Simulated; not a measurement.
## Al2O3 (R-3c):H_i (+1), local modes and isotope shifts

Aim: the vibrational modes that H_i brings to Al2O3 (R-3c) at charge +1. Model: a cell of 80 host atoms with 1 H put in, relaxed beforehand.

Calculated with an electronic-structure code; plane-wave PAW DFT, PBE; finite-displacement force constants among the atoms nearest to a defect, the others at rest.

### 1. The starting structure

The cell holds 81 atoms: 32 Al, 48 O and 1 H. Cell: a = 10.363 Å, b = 10.363 Å, c = 10.363 Å, α = 55.3°, β = 55.3°, γ = 55.3°. It derives from Al2O3 (space group R-3c). Nearest the centre at fractional (0.731, 0.199, 0.496): O49 at 1.05 Å, H81 at 1.45 Å, Al54 at 1.58 Å, Al41 at 1.75 Å, O80 at 1.83 Å, O58 at 1.87 Å, O46 at 2.28 Å, Al53 at 2.30 Å. The cell carries charge +1.

The cell's shortest repeat is 9.6 Å.

### 2. Vibrational modes, charge +1

Forces under small displacements give the force constants. A mode that lives on the defect needs only the atoms around it, at up to six displacements each.

The 6 atoms nearest to the defect's light atom are displaced in turn, the others stay at rest.

Input file phon.qp1/input.yaml:

```yaml
crystal:
  lattice:
    - [4.80856007, 2.77622345, 8.74991451]
    - [-4.80856007, 2.77622345, 8.74991451]
    - [0.0, -5.5524469, 8.74991451]
  atoms:
    - { symbol: Al, position: [0.32387786639, 0.32229403028, 0.32443744002] }
    - { symbol: Al, position: [0.4153230742, 0.43432214962, 0.42429881741] }
[... 1 atom line left out ...]
    - { symbol: Al, position: [0.18056369916, 0.17394509445, 0.17601238624] }
    - { symbol: O, position: [0.22292724757, 0.02777198919, 0.37661318203] }
[... 1 atom line left out ...]
    - { symbol: O, position: [0.0344456885, 0.37420930202, 0.22211583229] }
[... 3 atom lines left out ...]
    - { symbol: Al, position: [0.32512298937, 0.32341876171, 0.82355134769] }
[... 1 atom line left out ...]
    - { symbol: Al, position: [0.07543078433, 0.07269993149, 0.57569867946] }
[... 2 atom lines left out ...]
    - { symbol: O, position: [0.47457489716, 0.12391842596, 0.77629376195] }
[... 1 atom line left out ...]
    - { symbol: O, position: [0.37611409841, 0.2211263171, 0.53078940786] }
[... 1 atom line left out ...]
    - { symbol: O, position: [0.27950438733, 0.47128040883, 0.62520155381] }
[... 5 atom lines left out ...]
    - { symbol: O, position: [0.47159059666, 0.62529343195, 0.27944573118] }
[... 2 atom lines left out ...]
    - { symbol: O, position: [0.12515084096, 0.77802854754, 0.47385091216] }
[... 7 atom lines left out ...]
    - { symbol: O, position: [0.02846793588, 0.87461458747, 0.72321397462] }
[... 3 atom lines left out ...]
    - { symbol: Al, position: [0.83897731888, 0.33215200876, 0.31712543482] }
    - { symbol: Al, position: [0.92897916841, 0.42748602927, 0.42985509583] }
[... 1 atom line left out ...]
    - { symbol: Al, position: [0.67495508732, 0.17601126176, 0.17429216169] }
    - { symbol: O, position: [0.71658729476, 0.03823311535, 0.37919174478] }
    - { symbol: O, position: [0.97088367796, 0.12758639696, 0.28046079003] }
    - { symbol: O, position: [0.52765937885, 0.37509454054, 0.22282828411] }
    - { symbol: O, position: [0.87434358456, 0.2213933251, 0.03090965275] }
    - { symbol: O, position: [0.63201251221, 0.28534786922, 0.45135391395] }
    - { symbol: O, position: [0.78098969803, 0.47229531774, 0.12562928759] }
[... 2 atom lines left out ...]
    - { symbol: Al, position: [0.56449507693, 0.06043600969, 0.59056307324] }
    - { symbol: Al, position: [0.68223567108, 0.16874659282, 0.6835687674] }
    - { symbol: O, position: [0.7235066826, 0.02490645432, 0.87944528052] }
[... 1 atom line left out ...]
    - { symbol: O, position: [0.53224283512, 0.37150918944, 0.71693252958] }
    - { symbol: O, position: [0.87542726704, 0.22228577752, 0.52903257871] }
[... 1 atom line left out ...]
    - { symbol: O, position: [0.77904993844, 0.47113614404, 0.62720783284] }
[... 1 atom line left out ...]
    - { symbol: Al, position: [0.92745778707, 0.92667250526, 0.42829585345] }
[... 1 atom line left out ...]
    - { symbol: Al, position: [0.67640724667, 0.6770437083, 0.17688119735] }
    - { symbol: O, position: [0.72512857236, 0.52854775051, 0.37492016521] }
[... 5 atom lines left out ...]
    - { symbol: Al, position: [0.82570868976, 0.82112404138, 0.82677772889] }
[... 1 atom line left out ...]
    - { symbol: Al, position: [0.57486877805, 0.57257742437, 0.57489883629] }
[... 3 atom lines left out ...]
    - { symbol: O, position: [0.52686613632, 0.86734254624, 0.72937839736] }
[... 2 atom lines left out ...]
    - { symbol: O, position: [0.77561887807, 0.97437442122, 0.62690416977] }
    - { symbol: H, position: [0.67998626777, 0.22285630197, 0.3776128841] }
  host:
    repeats: [2, 2, 2]
    atoms:
      - { symbol: Al, position: [0.64787544, 0.64787544, 0.64787544] }
      - { symbol: Al, position: [0.85212456, 0.85212456, 0.85212456] }
      # ... 8 more atoms of the perfect host
total_charge: 1
basis:
  ecutwfc: 420
  xc_grid: 2
hamiltonian:
  xc: pbe
kpoints:
  mp_grid: { grid: [1, 1, 1] }
scf:
  occupations: { method: fermi_dirac, width: 0.01 }
  max_iter: 60
output: {}
checkpoint:
  read: "../qp1.relax_smeared.run"
  write: "../phon.qp1.run"
  compress: false
  write_wavefunctions: false
  write_every: 100000
phonons:
  supercell: [1, 1, 1]
  displaced_sites: [40, 44, 46, 48, 52, 80]
```

The run is started by

```console
$ dft run input.yaml --threads 4 --pin off --max-ram 7536MiB --backend cpu --events-out ev --progress --plain --runs-dir out
```

Numbers of over 12 decimals in the logs are rounded to 6 here.

The program printed:

```text
[... repeated set-up lines and file paths are left out, and long positions are rounded to six places ...]
Engine: dft, x86_64-unknown-linux-gnu
Pseudopotentials: kind: paw
Pseudopotential: Al, paw, valence charge 3, recommended cutoff 420 eV (normal), Al.paw
Pseudopotential: O, paw, valence charge 6, recommended cutoff 420 eV (normal), O.paw
Pseudopotential: H, paw, valence charge 1, recommended cutoff 420 eV (normal), H.paw
Functional definition: PBE
  parameter kappa = 0.804
  parameter beta = 0.066725
  exchange = pbe_x(kappa = kappa, mu = beta*pi^2/3)
  correlation = pbe_c(beta = beta)
Crystal: 81 atoms, lattice volume = 700.849 Å³
Basis set: ecut = 420 eV, 13757 PW (Γ), exchange–correlation on 144×144×144 points (8 copies of the dense FFT grid, shifted against one another)
Bands: 273, of which v1, the nominal top of the filled ones, is band 192 counted from 1 (191 counted from 0)
Symmetry: 1 space group operations
k-points: 1
Non-local potential: Al, projectors of the file, l = 0: 2, l = 1: 2, l = 2: 1
Non-local potential: O, projectors of the file, l = 0: 2, l = 1: 2, l = 2: 1
Non-local potential: H, projectors of the file, l = 0: 2, l = 1: 1
PAW form: soft (Blöchl's): semilocal exchange-correlation on the pseudo side does not see the compensation charge
PAW one-centre angular grid: Al, 110 points (default); XC on 64 Gauss nodes
PAW one-centre angular grid: O, 110 points (default); XC on 64 Gauss nodes
PAW one-centre angular grid: H, 110 points (default); XC on 64 Gauss nodes
Initial density: read from a saved state, or passed on in memory by an earlier SCF of this step, an earlier step, the calling program or the single point that the run made first
Initial wavefunctions: those read from a saved state, or passed on in memory by an earlier step or the calling program
Functional: x = pbe(κ = 0.804, μ = 0.219515), c = pbe(β = 0.066725)
iter 1 solved again at ethr=1.00e-12 eV; its pass at ethr=3.10e-3 eV (dr2=2.90e-9 eV) is discarded
SCF iter   1: F=—  HF=-44581.133489 eV  |F-HF|=—  |Δ(HF+E_count)|=         —  Δρ=6.03e-7  dr2=2.87e-9  ethr=1.00e-12  ⟨swp⟩=3.0  Hψ=951  notcnv=0
preconditioner: auto → Resta (q_TF=auto, 2.468 Å⁻¹)  ε∞=3.5  [insulator: Δε(μ)=5.785 eV  Ē_g=17.249 eV  σ=0.010 eV  W_gap=1.00  n_scr=174 (ndim 8)  ℏωp=27.5 eV  f_vac=0.000  D(μ)=0.00/eV (n_scr^D=0)  ε∞_Penn≈3.5]
SCF iter   2: F=—  HF=-44581.133489 eV  |F-HF|=—  |Δ(HF+E_count)|=  4.00e-10  Δρ=3.71e-7  dr2=1.18e-9  ethr=1.00e-12  ⟨swp⟩=1.0  Hψ=273  notcnv=0
SCF iter   3: F=—  HF=-44581.133489 eV  |F-HF|=—  |Δ(HF+E_count)|=  4.58e-10  Δρ=2.18e-7  dr2=2.80e-10  ethr=1.00e-12  ⟨swp⟩=1.0  Hψ=273  notcnv=0
SCF iter   4: F=-44581.133489 eV  HF=-44581.133489 eV  |F-HF|=1.46e-11  |Δ(HF+E_count)|=  1.46e-11  Δρ=2.42e-8  dr2=4.08e-12  ethr=1.00e-12  ⟨swp⟩=3.0  Hψ=886  notcnv=0
SCF 1 converged in 4 iterations: F = -44581.133489 eV  dr2 = 4.08e-12
[...]
SCF 2 converged in 8 iterations: F = -44581.133434 eV  dr2 = 2.60e-12
[...]
SCF 3 converged in 5 iterations: F = -44581.133436 eV  dr2 = 8.71e-13
[...]
SCF 4 converged in 8 iterations: F = -44581.133435 eV  dr2 = 2.64e-12
[...]
SCF 5 converged in 5 iterations: F = -44581.133434 eV  dr2 = 8.69e-13
[...]
SCF 6 converged in 8 iterations: F = -44581.133446 eV  dr2 = 2.73e-12
[...]
SCF 7 converged in 5 iterations: F = -44581.133435 eV  dr2 = 7.74e-13
[...]
SCF 8 converged in 8 iterations: F = -44581.133431 eV  dr2 = 3.89e-12
[...]
SCF 9 converged in 5 iterations: F = -44581.133430 eV  dr2 = 9.51e-13
[...]
SCF 10 converged in 8 iterations: F = -44581.133416 eV  dr2 = 3.58e-12
[...]
SCF 11 converged in 5 iterations: F = -44581.133399 eV  dr2 = 1.07e-12
[...]
SCF 12 converged in 8 iterations: F = -44581.133433 eV  dr2 = 4.21e-12
[...]
SCF 13 converged in 5 iterations: F = -44581.133444 eV  dr2 = 1.66e-12
[...]
SCF 14 converged in 8 iterations: F = -44581.133409 eV  dr2 = 4.84e-12
[...]
SCF 33 converged in 5 iterations: F = -44581.133427 eV  dr2 = 9.59e-13
[...]
SCF 34 converged in 8 iterations: F = -44581.133435 eV  dr2 = 2.45e-12
[...]
SCF 35 converged in 5 iterations: F = -44581.133423 eV  dr2 = 1.11e-12
[...]
SCF 36 converged in 8 iterations: F = -44581.133434 eV  dr2 = 1.98e-12
[...]
SCF 37 converged in 5 iterations: F = -44581.133401 eV  dr2 = 1.09e-12
SCF converged after 4 iterations
Free energy (F): -44581.133489 eV
Harris-Foulkes:  -44581.133489 eV  (|F-HF|=1.46e-11)
Internal energy: -44581.133489 eV  (E = F + TS)
E sigma→0 (E₀):  -44581.133489 eV
Fermi energy:    10.291626 eV
--- Per-component energies (eV) ---
  E_band       = 420.834394
  E_kinetic    = 9430.058252
  E_local      = -16076.503684  (includes V_loc(G=0)·N_el)
  E_nonlocal   = 2587.579489
  E_hartree    = 5951.823044
  E_xc         = -4898.241401
  E_vxc        = -5562.997239  (∫ρ·V_xc dr)
  E_paw        = -22568.220139  (= ΣΔE_a)
  E_vpaw       = -1861.068584  (= ΣTr[D̂ρ^β])
  E_aug_tail   = 0.120074  (compensation charges beyond the density's cutoff)
  E_ewald      = -19007.749124
  E_smearing   = -0.000000  (= −TS)
  E_closure    = 0.000000  (closes the sum)
  E_deformation_potential = 18.204229  (in the stress; not in F)
  Σ components = -44581.133489   (vs F -44581.133489, Δ=0.00e0)
--- Forces (eV/Å), atoms counted from 1 ---
  atom   1  Al     0.00220663     0.00023464    -0.00257656
  atom   2  Al     0.00045702     0.00112816    -0.00429356
  [... 38 atoms left out ...]
  atom  41  Al    -0.00099304     0.00249529     0.00665729
  [... 3 atoms left out ...]
  atom  45  O     -0.00056922    -0.00051557     0.00302217
  atom  46  O     -0.00026590     0.00054672    -0.00119228
  [... 2 atoms left out ...]
  atom  49  O     -0.00187669    -0.00021061     0.00077940
  [... 3 atoms left out ...]
  atom  53  Al     0.00026545     0.00336459    -0.00229000
  atom  54  Al     0.00086582    -0.00005788     0.00395922
  [... 3 atoms left out ...]
  atom  58  O     -0.00043731    -0.00127180    -0.00157350
  [... 3 atoms left out ...]
  atom  62  Al    -0.00025767     0.00048032    -0.00207586
  [... 17 atoms left out ...]
  atom  80  O      0.00135299    -0.00178598     0.00048375
  atom  81  H     -0.00009752    -0.00544247    -0.00573153
  max |Σ_I F_I| component: 7.76e-7 eV/Å
--- Band table (eV) ---
  k-point 0: bands = ["-12.4207", "-11.4660", "-10.6789", "-10.6063", [... 265 left out ...] "20.2687", "20.2997", "20.3234", "20.3763"]
--- Phonons: 36 displaced members + reference (amplitude 0.0025 Å, Σ member SCF iterations 234) ---
  symmetry images taken by strict's conditions (phonons.symmetry_images: auto; settled by no image being taken that strict refuses)
  force constants formed among 6 of 81 sites (Al 40, O 44, O 46, O 48, Al 52, H 80); the other 75 at rest. The modes move the named sites alone.
  the frequencies, the zero-point energy and the sums are of the block with the acoustic sum rule laid on its rows. Row sums over every site: 1.5e-4 eV/Å² at the most
  transpose residual: 2.5e-4 eV/Å²
  largest component of a force at the reference: 6.7e-3 eV/Å on a named site, 6.2e-3 eV/Å on a site at rest
  frequencies among the named sites at Γ of the cell (cm⁻¹): 337.58 366.55 378.84 383.44 418.81 435.81 441.94 453.62 459.54 473.67 510.36 534.17 575.83 605.34 625.32 911.67 1261.20 3027.18
  unstable modes among the named sites: 0
  frequencies as built, with no sum rule (cm⁻¹): 337.57 366.55 378.84 383.44 418.81 435.81 441.94 453.62 459.54 473.67 510.36 534.17 575.83 605.34 625.32 911.66 1261.20 3027.18
  zero-point energy: 0.756357 eV/cell   skipped modes (ω ≤ 0): 0
  not written: the harmonic force-constant file, the file of eigenvectors (these modes' are written with the force constants), the density of states and the dispersion, which are of every site
```

It took 87 s on 4 threads of Intel Xeon Platinum 8488C (Sapphire Rapids), shared host; peak memory 1.1 GiB; 5.3 min of CPU time.

Frequencies (cm⁻¹): 338, 367, 379, 383, 419, 436, 442, 454, 460, 474, 510, 534, 576, 605, 625, 912, 1261, 3027.

The highest modes, neighbours within 0.3 cm⁻¹ together, with the atoms that hold the largest share of the mass-weighted motion:

```
mode (cm⁻¹)  modes   mostly on  share
       3027      1         H81   0.94
       1261      1         H81   0.96
        912      1         H81   0.83
        625      1   2 O atoms   0.90
        605      1   3 O atoms   0.92
        576      1   3 O atoms   0.51
        534      1         O47   0.89
        510      1         O45   0.73
        474      1   3 O atoms   0.83
        460      1   2 O atoms   0.59
        454      1        Al41   0.81
        442      1  2 Al atoms   0.84
```

Displacements in the mode at 3027 cm⁻¹, the longest set to 1:

```
atom      x      y      z
 H81  -0.50  -0.41   0.76
 O49   0.03   0.02  -0.05
```

The same force constants with one atom's mass changed (harmonic; one of equivalent atoms and modes; a selection: the three modes with most weight on each atom were tried, and rows pass where the shift fits the atom's share). 0.113 u is the muon, whose zero-point motion makes the harmonic value poor.

```csv
atom,mass (u),new mass (u),mode (cm⁻¹),with the new mass (cm⁻¹),old over new
H81,1.008,0.113,3027,8790,0.344
H81,1.008,0.113,1261,3705,0.340
H81,1.008,2.014,3027,2205,1.373
H81,1.008,2.014,1261,911,1.385
H81,1.008,2.014,912,710,1.284
H81,1.008,3.016,3027,1853,1.634
H81,1.008,3.016,1261,764,1.650
O45,15.999,17.999,625,615,1.017
O45,15.999,17.999,510,489,1.044
O49,15.999,17.999,474,460,1.031
O49,15.999,17.999,338,327,1.033
```

### 3. Summary of results

| Property | Result |
| --- | --- |
| atoms displaced | 6 |
| highest modes | 3027, 1261, 912, 625 cm⁻¹ |
| highest mode lies on | H81, share 0.94 |

In words: The highest mode among the displaced atoms lies at 3027 cm⁻¹, with a share of 0.94 on H81. More than 3 % above the host's highest zone-centre mode (862 cm⁻¹, from a linear-response run of the host's unit cell, which may be at another functional or a lower cutoff, so it is good to some per cent) lie 3027 cm⁻¹ (H81), 1261 cm⁻¹ (H81), 912 cm⁻¹ (H81). A mode above the host's spectrum can't spread into the crystal, and holding atoms can only lower the highest mode, so that one is local unless the host has higher modes off the zone centre. In the relaxed cell the nearest neighbours of H81 are O49 at 1.01 Å, O45 at 1.72 Å and Al53 at 2.05 Å. Deuterium moves the 3027 cm⁻¹ mode to 2205 cm⁻¹, a ratio of 1.373 against √2 = 1.414 for a hydrogen on a fixed wall. These values are harmonic: anharmonicity lowers a free stretch of hydrogen by some per cent, and for hydrogen in a short hydrogen bond or a bridge it is much larger. Limits: harmonic modes at zero temperature, the far atoms held, one cell of 81 atoms sampled at the zone centre, and PBE's own bond lengths, which move frequencies by a few per cent.

[Logs are printed without paths, hosts, clocks, repeated set-up lines and the standing remarks that a program may print on its own settings, such as how far it seeks lower states.]

[Hosts, paths, dates, database ids (printed as entryN), source tags and the programs' standing remarks are cut or masked in the printed files.]

[For some hosts the program warned that the k-mesh of the response run may be too coarse for force constants and the static dielectric constant; such warnings are not shown here.]
